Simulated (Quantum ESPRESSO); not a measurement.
# AlP: band edges, effective masses and transport, part 2 of 4

Wanted: the gap, valleys, effective masses and constant-relaxation-time transport of AlP.

Quantum ESPRESSO 7.5; DFT LDA, scalar-relativistic, plane waves, GBRV ultrasoft pseudopotentials.

So far, gap on the ground-state mesh (eV): step 2 (a first look on a coarse mesh) 1.43.

The database entry behind the starting cell differs from later determinations by our own check (0.1 to 0.3 % short, probably kX units), so it need not match the best structure at ambient conditions.

### Step 3. Ground state

The self-consistent density of the unstrained cell, on which its band runs build.

scf.in

```
&control
   calculation = 'scf'
   prefix = 'x'
   outdir = './tmp'
   pseudo_dir = './pseudo'
   tprnfor = .true.
   tstress = .true.
/
&system
   ibrav = 0
   nat = 2
   ntyp = 2
   ecutwfc = 40.0
   ecutrho = 240.0
   occupations = 'fixed'
   nbnd = 6
/
&electrons
   conv_thr = 1.0d-12
   mixing_beta = 0.7
   electron_maxstep = 100
/
ATOMIC_SPECIES
 Al     26.9815  Al.upf
 P      30.9738  P.upf
CELL_PARAMETERS angstrom
     0.000000000    2.725500000    2.725500000
     2.725500000    0.000000000    2.725500000
     2.725500000    2.725500000    0.000000000
ATOMIC_POSITIONS crystal
 Al     0.000000000   0.000000000   0.000000000
 P      0.250000000   0.250000000   0.250000000
K_POINTS automatic
 8 8 8 0 0 0
```

Command:

```bash
OMP_NUM_THREADS=1 mpirun -n 4 pw.x -nk 4 -in scf.in > scf.out
```

What it wrote:

```text
[banner, memory and clock lines left out]
Program PWSCF v.7.5

     Message from routine setup:
     using ibrav=0 with symmetry is DISCOURAGED, use correct ibrav instead

     G-vector sticks info

     bravais-lattice index     =            0
     lattice parameter (alat)  =       7.2838  a.u.
     unit-cell volume          =     273.2531 (a.u.)^3
     number of atoms/cell      =            2
     number of atomic types    =            2
     number of electrons       =         8.00
     number of Kohn-Sham states=            6
     kinetic-energy cutoff     =      40.0000  Ry
     charge density cutoff     =     240.0000  Ry
     scf convergence threshold =      1.0E-12
     mixing beta               =       0.7000
     number of iterations used =            8  plain     mixing
     Exchange-correlation=  SLA  PZ   NOGX NOGC
                           (   1   1   0   0   0   0   0)

     celldm(1)=   7.283834  celldm(2)=   0.000000  celldm(3)=   0.000000
     celldm(4)=   0.000000  celldm(5)=   0.000000  celldm(6)=   0.000000

     crystal axes: (cart. coord. in units of alat)
               a(1) = (   0.000000   0.707107   0.707107 )
               a(2) = (   0.707107   0.000000   0.707107 )
               a(3) = (   0.707107   0.707107   0.000000 )

     reciprocal axes: (cart. coord. in units 2 pi/alat)
               b(1) = ( -0.707107  0.707107  0.707107 )
               b(2) = (  0.707107 -0.707107  0.707107 )
               b(3) = (  0.707107  0.707107 -0.707107 )

     PseudoPot. # 1 for Al read from file:
     ./pseudo/Al.upf
     Pseudo is Ultrasoft + core correction, Zval =  3.0
     Using radial grid of  893 points,  3 beta functions with:
                l(1) =   0
                l(2) =   1
                l(3) =   2
     Q(r) pseudized with  8 coefficients,  rinner =    0.900   0.900   0.900
                                                       0.900   0.900

     PseudoPot. # 2 for P  read from file:
     ./pseudo/P.upf
     Pseudo is Ultrasoft + core correction, Zval =  5.0
     Using radial grid of  903 points,  6 beta functions with:
                l(1) =   0
                l(2) =   0
                l(3) =   1
                l(4) =   1
                l(5) =   2
                l(6) =   2
     Q(r) pseudized with  8 coefficients,  rinner =    1.300   1.300   1.300
                                                       1.300   1.300

     atomic species   valence    mass     pseudopotential
     Al                3.00    26.98150     Al( 1.00)
     P                 5.00    30.97380     P ( 1.00)

     24 Sym. Ops. (no inversion) found

   Cartesian axes

     site n.     atom                  positions (alat units)
         1        Al     tau(   1) = (   0.0000000   0.0000000   0.0000000  )
         2        P      tau(   2) = (   0.3535534   0.3535534   0.3535534  )

     number of k points=    29
                       cart. coord. in units 2pi/alat
        k(    1) = (   0.0000000   0.0000000   0.0000000), wk =   0.0039062
        k(    2) = (   0.0883883   0.0883883  -0.0883883), wk =   0.0312500
        k(    3) = (   0.1767767   0.1767767  -0.1767767), wk =   0.0312500
        k(    4) = (   0.2651650   0.2651650  -0.2651650), wk =   0.0312500
        k(    5) = (  -0.3535534  -0.3535534   0.3535534), wk =   0.0156250
        k(    6) = (   0.1767767   0.0000000   0.0000000), wk =   0.0234375
        k(    7) = (   0.2651650   0.0883883  -0.0883883), wk =   0.0937500
        k(    8) = (   0.3535534   0.1767767  -0.1767767), wk =   0.0937500
        k(    9) = (  -0.2651650  -0.4419417   0.4419417), wk =   0.0937500
        k(   10) = (  -0.1767767  -0.3535534   0.3535534), wk =   0.0937500
        k(   11) = (  -0.0883883  -0.2651650   0.2651650), wk =   0.0937500
        k(   12) = (   0.0000000  -0.1767767   0.1767767), wk =   0.0468750
        k(   13) = (   0.3535534   0.0000000   0.0000000), wk =   0.0234375
        k(   14) = (   0.4419417   0.0883883  -0.0883883), wk =   0.0937500
        k(   15) = (  -0.1767767  -0.5303301   0.5303301), wk =   0.0937500
        k(   16) = (  -0.0883883  -0.4419417   0.4419417), wk =   0.0937500
[...]
k(   22) = (   0.3535534   0.1767767   0.0000000), wk =   0.0937500
        k(   23) = (  -0.2651650  -0.4419417   0.6187184), wk =   0.1875000
        k(   24) = (  -0.1767767  -0.3535534   0.5303301), wk =   0.0937500
        k(   25) = (  -0.1767767  -0.5303301   0.7071068), wk =   0.0937500
        k(   26) = (  -0.0883883  -0.4419417   0.6187184), wk =   0.1875000
        k(   27) = (   0.0000000  -0.3535534   0.5303301), wk =   0.0937500
        k(   28) = (  -0.7071068   0.1767767  -0.0000000), wk =   0.0468750
        k(   29) = (  -0.7071068   0.3535534   0.0000000), wk =   0.0234375

     Dense  grid:    17153 G-vectors     FFT dimensions: (  36,  36,  36)

     Smooth grid:     9377 G-vectors     FFT dimensions: (  30,  30,  30)

     Initial potential from superposition of free atoms

     starting charge       7.9977, renormalised to       8.0000
     Starting wfcs are    8 randomized atomic wfcs

     per-process dynamical memory:    18.0 Mb

     Self-consistent Calculation

     iteration #  1     ecut=    40.00 Ry     beta= 0.70
     Davidson diagonalization with overlap
     ethr =  1.00E-02,  avg # of iterations =  3.3

     total energy              =     -22.27082522 Ry
     estimated scf accuracy    <       0.09289590 Ry

     iteration #  2     ecut=    40.00 Ry     beta= 0.70
     Davidson diagonalization with overlap
     ethr =  1.16E-03,  avg # of iterations =  2.1

     total energy              =     -22.29061318 Ry
     estimated scf accuracy    <       0.01510565 Ry

     iteration #  3     ecut=    40.00 Ry     beta= 0.70
     Davidson diagonalization with overlap
     ethr =  1.89E-04,  avg # of iterations =  2.5

     total energy              =     -22.29319424 Ry
     estimated scf accuracy    <       0.00042955 Ry

     iteration #  4     ecut=    40.00 Ry     beta= 0.70
     Davidson diagonalization with overlap
     ethr =  5.37E-06,  avg # of iterations =  5.9

     total energy              =     -22.29322624 Ry
     estimated scf accuracy    <       0.00004369 Ry

     iteration #  5     ecut=    40.00 Ry     beta= 0.70
     Davidson diagonalization with overlap
     ethr =  5.46E-07,  avg # of iterations =  4.1

     total energy              =     -22.29324514 Ry
     estimated scf accuracy    <       0.00000109 Ry

     iteration #  6     ecut=    40.00 Ry     beta= 0.70
     Davidson diagonalization with overlap
     ethr =  1.36E-08,  avg # of iterations =  5.0

     total energy              =     -22.29324853 Ry
     estimated scf accuracy    <       0.00000002 Ry

     iteration #  7     ecut=    40.00 Ry     beta= 0.70
     Davidson diagonalization with overlap
     ethr =  2.73E-10,  avg # of iterations =  4.5

     total energy              =     -22.29324856 Ry
     estimated scf accuracy    <          4.6E-10 Ry

     iteration #  8     ecut=    40.00 Ry     beta= 0.70
     Davidson diagonalization with overlap
     ethr =  5.70E-12,  avg # of iterations =  5.3

     total energy              =     -22.29324856 Ry
     estimated scf accuracy    <          1.2E-10 Ry

     iteration #  9     ecut=    40.00 Ry     beta= 0.70
     Davidson diagonalization with overlap
     ethr =  1.50E-12,  avg # of iterations =  2.1

     total energy              =     -22.29324856 Ry
     estimated scf accuracy    <          6.8E-12 Ry

     iteration # 10     ecut=    40.00 Ry     beta= 0.70
     Davidson diagonalization with overlap
     ethr =  1.00E-13,  avg # of iterations =  3.5

     End of self-consistent calculation

          k = 0.0000 0.0000 0.0000 (  1211 PWs)   bands (ev):

    -6.6916   4.8770   4.8770   4.8770   7.9882   9.3297

          k = 0.0884 0.0884-0.0884 (  1185 PWs)   bands (ev):

    -6.5170   3.6193   4.7239   4.7239   8.4254   9.6161

          k = 0.1768 0.1768-0.1768 (  1176 PWs)   bands (ev):

    -6.0246   1.6410   4.4218   4.4218   8.0448   9.9266

          k = 0.2652 0.2652-0.2652 (  1167 PWs)   bands (ev):

    -5.3588  -0.0256   4.1815   4.1815   7.6661   9.7419

          k =-0.3536-0.3536 0.3536 (  1170 PWs)   bands (ev):

    -4.9778  -0.7525   4.0946   4.0946   7.5302   9.5999

          k = 0.1768 0.0000 0.0000 (  1179 PWs)   bands (ev):

    -6.4585   3.7340   4.3904   4.3904   8.6966   9.1121

          k = 0.2652 0.0884-0.0884 (  1170 PWs)   bands (ev):

    -6.0696   2.2092   4.0137   4.0807   8.4723   9.5230

          k = 0.3536 0.1768-0.1768 (  1174 PWs)   bands (ev):

    -5.4452   0.5241   3.6260   3.8009   8.2485   9.6530

          k =-0.2652-0.4419 0.4419 (  1168 PWs)   bands (ev):

    -4.9098  -0.5371   3.2486   3.8192   8.1519   9.4548

          k =-0.1768-0.3536 0.3536 (  1160 PWs)   bands (ev):

    -5.0441  -0.2912   3.0956   4.0530   8.3147   9.5619

          k =-0.0884-0.2652 0.2652 (  1167 PWs)   bands (ev):

    -5.6710   1.0514   3.2463   4.4175   8.6795   9.8887

          k = 0.0000-0.1768 0.1768 (  1169 PWs)   bands (ev):

    -6.2350   2.6445   3.8358   4.7282   8.9831   9.4702

          k = 0.3536 0.0000 0.0000 (  1174 PWs)   bands (ev):

    -5.7953   1.9374   3.5558   3.5558   7.5961   8.8332

          k = 0.4419 0.0884-0.0884 (  1168 PWs)   bands (ev):

    -5.2664   0.8413   2.9335   3.2881   7.4972   8.7379

          k =-0.1768-0.5303 0.5303 (  1168 PWs)   bands (ev):

    -4.7112  -0.1069   2.1479   3.2917   7.5338  10.0703

          k =-0.0884-0.4419 0.4419 (  1164 PWs)   bands (ev):

    -4.6226  -0.2149   1.7089   3.5619   7.8680  10.9039

          k = 0.0000-0.3536 0.3536 (  1171 PWs)   bands (ev):

[...]
k = 0.5303-0.0000 0.0000 (  1162 PWs)   bands (ev):

[...]
k =-0.0884-0.6187 0.6187 (  1166 PWs)   bands (ev):

[...]
k = 0.0000-0.5303 0.5303 (  1154 PWs)   bands (ev):

[...]
k =-0.7071 0.0000 0.0000 (  1162 PWs)   bands (ev):

[...]
k = 0.3536 0.1768 0.0000 (  1169 PWs)   bands (ev):

[...]
k =-0.2652-0.4419 0.6187 (  1162 PWs)   bands (ev):

[...]
k =-0.1768-0.3536 0.5303 (  1164 PWs)   bands (ev):

[...]
k =-0.1768-0.5303 0.7071 (  1171 PWs)   bands (ev):

    -4.7612   0.2002   2.3106   2.8343   7.7543   8.6578

          k =-0.0884-0.4419 0.6187 (  1169 PWs)   bands (ev):

    -4.3924  -0.1579   1.6135   2.6618   8.1498  10.0110

          k = 0.0000-0.3536 0.5303 (  1166 PWs)   bands (ev):

    -4.5202  -0.0208   1.4569   2.9941   8.6156  10.3859

          k =-0.7071 0.1768-0.0000 (  1160 PWs)   bands (ev):

    -4.2749  -0.3509   2.1640   2.3069   7.4110   8.3308

          k =-0.7071 0.3536 0.0000 (  1176 PWs)   bands (ev):

    -4.2480  -0.1234   1.6305   1.9836   9.1053  10.7020

     highest occupied, lowest unoccupied level (ev):     4.8770    6.3113

!    total energy              =     -22.29324856 Ry
     estimated scf accuracy    <          2.5E-13 Ry

     The total energy is the sum of the following terms:
     one-electron contribution =       3.52295886 Ry
     hartree contribution      =       1.83292016 Ry
     xc contribution           =     -10.18041705 Ry
     ewald contribution        =     -17.46871052 Ry

     convergence has been achieved in  10 iterations

     Forces acting on atoms (cartesian axes, Ry/au):

     atom    1 type  1   force =     0.00000000    0.00000000   -0.00000000
     atom    2 type  2   force =    -0.00000000   -0.00000000    0.00000000

     Total force =     0.000000     Total SCF correction =     0.000000

     Computing stress (Cartesian axis) and pressure

          total   stress  (Ry/bohr**3)                   (kbar)     P=       -9.02
  -0.00006130   0.00000000   0.00000000           -9.02        0.00        0.00
   0.00000000  -0.00006130   0.00000000            0.00       -9.02        0.00
   0.00000000   0.00000000  -0.00006130            0.00        0.00       -9.02

     XML data file, charge density, pseudopotentials, collected wavefunctions
```

Elapsed: 2.8 s, on 4 MPI ranks of Intel Xeon Platinum 8488C (Sapphire Rapids), shared host; peak memory 0.08 GiB; 10 s of CPU time.

Numbers from this step:

- free energy: -303.3151 eV
- energy per atom: -151.6575 eV
- pressure: -0.9020 GPa
- gap on the ground-state mesh: 1.434 eV

At this level the gap is 1.43 eV on the k-mesh of the self-consistent run, which can miss the band edges.

### Step 4. Band mesh and path

Transport needs the bands over the whole zone. They are solved at fixed density on 20×20×20 points, with empty bands.

nscf.in

```
&control
  verbosity = 'high'
   calculation = 'nscf'
   prefix = 'x'
   outdir = './tmp'
   pseudo_dir = './pseudo'
/
&system
  nbnd = 12
   ibrav = 0
   nat = 2
   ntyp = 2
   ecutwfc = 40.0
   ecutrho = 240.0
   occupations = 'fixed'
/
&electrons
  diago_full_acc = .true.
  diago_thr_init = 1.0d-9
   conv_thr = 1.0d-12
   mixing_beta = 0.7
   electron_maxstep = 100
/
ATOMIC_SPECIES
 Al     26.9815  Al.upf
 P      30.9738  P.upf
CELL_PARAMETERS angstrom
     0.000000000    2.725500000    2.725500000
     2.725500000    0.000000000    2.725500000
     2.725500000    2.725500000    0.000000000
ATOMIC_POSITIONS crystal
 Al     0.000000000   0.000000000   0.000000000
 P      0.250000000   0.250000000   0.250000000
K_POINTS automatic
 20 20 20 0 0 0
```

Command:

```bash
OMP_NUM_THREADS=1 mpirun -n 4 pw.x -nk 4 -in nscf.in > nscf.out
```

What it wrote:

```text
[banner, memory and clock lines left out]
Program PWSCF v.7.5

     Atomic positions and unit cell read from directory:
     ./tmp/x.save/

     Message from routine setup:
     using ibrav=0 with symmetry is DISCOURAGED, use correct ibrav instead

     G-vector sticks info

     bravais-lattice index     =            0
     lattice parameter (alat)  =       7.2838  a.u.
     unit-cell volume          =     273.2531 (a.u.)^3
     number of atoms/cell      =            2
     number of atomic types    =            2
     number of electrons       =         8.00
     number of Kohn-Sham states=           12
     kinetic-energy cutoff     =      40.0000  Ry
     charge density cutoff     =     240.0000  Ry
     Exchange-correlation=  SLA  PZ   NOGX NOGC
                           (   1   1   0   0   0   0   0)

     celldm(1)=   7.283834  celldm(2)=   0.000000  celldm(3)=   0.000000
     celldm(4)=   0.000000  celldm(5)=   0.000000  celldm(6)=   0.000000

     crystal axes: (cart. coord. in units of alat)
               a(1) = (   0.000000   0.707107   0.707107 )
               a(2) = (   0.707107   0.000000   0.707107 )
               a(3) = (   0.707107   0.707107   0.000000 )

     reciprocal axes: (cart. coord. in units 2 pi/alat)
               b(1) = ( -0.707107  0.707107  0.707107 )
               b(2) = (  0.707107 -0.707107  0.707107 )
               b(3) = (  0.707107  0.707107 -0.707107 )

     PseudoPot. # 1 for Al read from file:
     ./pseudo/Al.upf
     Pseudo is Ultrasoft + core correction, Zval =  3.0
     Using radial grid of  893 points,  3 beta functions with:
                l(1) =   0
                l(2) =   1
                l(3) =   2
     Q(r) pseudized with  8 coefficients,  rinner =    0.900   0.900   0.900
                                                       0.900   0.900

     PseudoPot. # 2 for P  read from file:
     ./pseudo/P.upf
     Pseudo is Ultrasoft + core correction, Zval =  5.0
     Using radial grid of  903 points,  6 beta functions with:
                l(1) =   0
                l(2) =   0
                l(3) =   1
                l(4) =   1
                l(5) =   2
                l(6) =   2
     Q(r) pseudized with  8 coefficients,  rinner =    1.300   1.300   1.300
                                                       1.300   1.300

     atomic species   valence    mass     pseudopotential
     Al                3.00    26.98150     Al( 1.00)
     P                 5.00    30.97380     P ( 1.00)

     24 Sym. Ops. (no inversion) found

   Cartesian axes

     site n.     atom                  positions (alat units)
         1        Al     tau(   1) = (   0.0000000   0.0000000   0.0000000  )
         2        P      tau(   2) = (   0.3535534   0.3535534   0.3535534  )

   Crystallographic axes

     site n.     atom                  positions (cryst. coord.)
         1        Al     tau(   1) = (  0.0000000  0.0000000  0.0000000  )
         2        P      tau(   2) = (  0.2500000  0.2500000  0.2500000  )

     number of k points=   256
                       cart. coord. in units 2pi/alat
        k(    1) = (   0.0000000   0.0000000   0.0000000), wk =   0.0002500
        k(    2) = (   0.0353553   0.0353553  -0.0353553), wk =   0.0020000
        k(    3) = (   0.0707107   0.0707107  -0.0707107), wk =   0.0020000
        k(    4) = (   0.1060660   0.1060660  -0.1060660), wk =   0.0020000
        k(    5) = (   0.1414214   0.1414214  -0.1414214), wk =   0.0020000
        k(    6) = (   0.1767767   0.1767767  -0.1767767), wk =   0.0020000
        [...]

                       cryst. coord.
        k(    1) = (   0.0000000   0.0000000   0.0000000), wk =   0.0002500
        k(    2) = (  -0.0000000  -0.0000000   0.0500000), wk =   0.0020000
        k(    3) = (  -0.0000000  -0.0000000   0.1000000), wk =   0.0020000
        k(    4) = (   0.0000000   0.0000000   0.1500000), wk =   0.0020000
        k(    5) = (  -0.0000000  -0.0000000   0.2000000), wk =   0.0020000
        k(    6) = (   0.0000000   0.0000000   0.2500000), wk =   0.0020000
        [...]

     Dense  grid:    17153 G-vectors     FFT dimensions: (  36,  36,  36)

     Smooth grid:     9377 G-vectors     FFT dimensions: (  30,  30,  30)

     Dynamical RAM for                 wfc:       0.21 MB

     Dynamical RAM for     wfc (w. buffer):       0.21 MB

     Dynamical RAM for           str. fact:       0.52 MB

     Dynamical RAM for           local pot:       0.00 MB

     Dynamical RAM for          nlocal pot:       0.48 MB

     Dynamical RAM for                qrad:       2.49 MB

     Dynamical RAM for          rho,v,vnew:       1.85 MB

     Dynamical RAM for           G-vectors:       1.05 MB

     Dynamical RAM for          h,s,v(r/c):       0.03 MB

     Dynamical RAM for          <psi|beta>:       0.00 MB

     Dynamical RAM for                 psi:       0.43 MB

     Dynamical RAM for                hpsi:       0.43 MB

     Dynamical RAM for                spsi:       0.43 MB

     Dynamical RAM for      wfcinit/wfcrot:       0.43 MB

     Dynamical RAM for           addusdens:      12.43 MB

     The potential is recalculated from file :
     ./tmp/x.save/charge-density

     Starting wfcs are    8 randomized atomic wfcs +    4 random wfcs

     Band Structure Calculation
     Davidson diagonalization with overlap

     Computing kpt #:     1  of    64 on this pool

     Computing kpt #:     2  of    64 on this pool

     Computing kpt #:     3  of    64 on this pool

     Computing kpt #:     4  of    64 on this pool

     Computing kpt #:     5  of    64 on this pool

     Computing kpt #:     6  of    64 on this pool

     Computing kpt #:     7  of    64 on this pool

     Computing kpt #:     8  of    64 on this pool

     Computing kpt #:     9  of    64 on this pool

     Computing kpt #:    10  of    64 on this pool

     Computing kpt #:    11  of    64 on this pool

     Computing kpt #:    12  of    64 on this pool

     Computing kpt #:    13  of    64 on this pool

     Computing kpt #:    14  of    64 on this pool

     Computing kpt #:    15  of    64 on this pool

     Computing kpt #:    16  of    64 on this pool

[...]
Computing kpt #:    57  of    64 on this pool

     Computing kpt #:    58  of    64 on this pool

     Computing kpt #:    59  of    64 on this pool

     Computing kpt #:    60  of    64 on this pool

     Computing kpt #:    61  of    64 on this pool

     Computing kpt #:    62  of    64 on this pool

     Computing kpt #:    63  of    64 on this pool

     Computing kpt #:    64  of    64 on this pool

     ethr =  1.00E-09,  avg # of iterations = 64.5

     End of band structure calculation

          k = 0.0000 0.0000 0.0000 (  1211 PWs)   bands (ev):

    -6.6916   4.8770   4.8770   4.8770   7.9882   9.3297   9.3297   9.3297
    13.6773  13.6773  14.7844  16.9762

          k = 0.0354 0.0354-0.0354 (  1209 PWs)   bands (ev):

    -6.6633   4.6146   4.8499   4.8499   8.1647   9.3577   9.3825   9.3825
    13.5598  13.5598  14.9258  16.8345

          k = 0.0707 0.0707-0.0707 (  1191 PWs)   bands (ev):

    -6.5793   3.9928   4.7749   4.7749   8.4040   9.5247   9.5247   9.5864
    13.3008  13.3008  15.2867  16.5462

          k = 0.1061 0.1061-0.1061 (  1173 PWs)   bands (ev):

    -6.4417   3.2274   4.6671   4.6671   8.3887   9.7094   9.7094  10.1608
    13.0629  13.0629  15.5099  16.5694

     [... levels at further points cut ...]
          k =-0.7071 0.3536 0.0000 (  1176 PWs)   bands (ev):

    -4.2480  -0.1234   1.6305   1.9836   9.1053  10.7017  10.8852  11.1271
    15.9821  16.6966  18.0324  18.9525

     highest occupied, lowest unoccupied level (ev):     4.8770    6.3113

     XML data file, pseudopotentials, collected wavefunctions
```

Elapsed: 18 s, on 4 MPI ranks; peak memory 0.08 GiB; 71 s of CPU time.

This step gave:

* gap on the band mesh: 1.434 eV

(Continued in part 3 of 4.)

[Launcher and loader lines and one remark on files are left out of these logs.]

[Logs are printed without paths, hosts, clocks, repeated set-up lines and the standing remarks that a program may print on its own settings, such as how far it seeks lower states.]

[Hosts, paths, dates, database ids (printed as entryN), source tags and the programs' standing remarks are cut or masked in the printed files.]
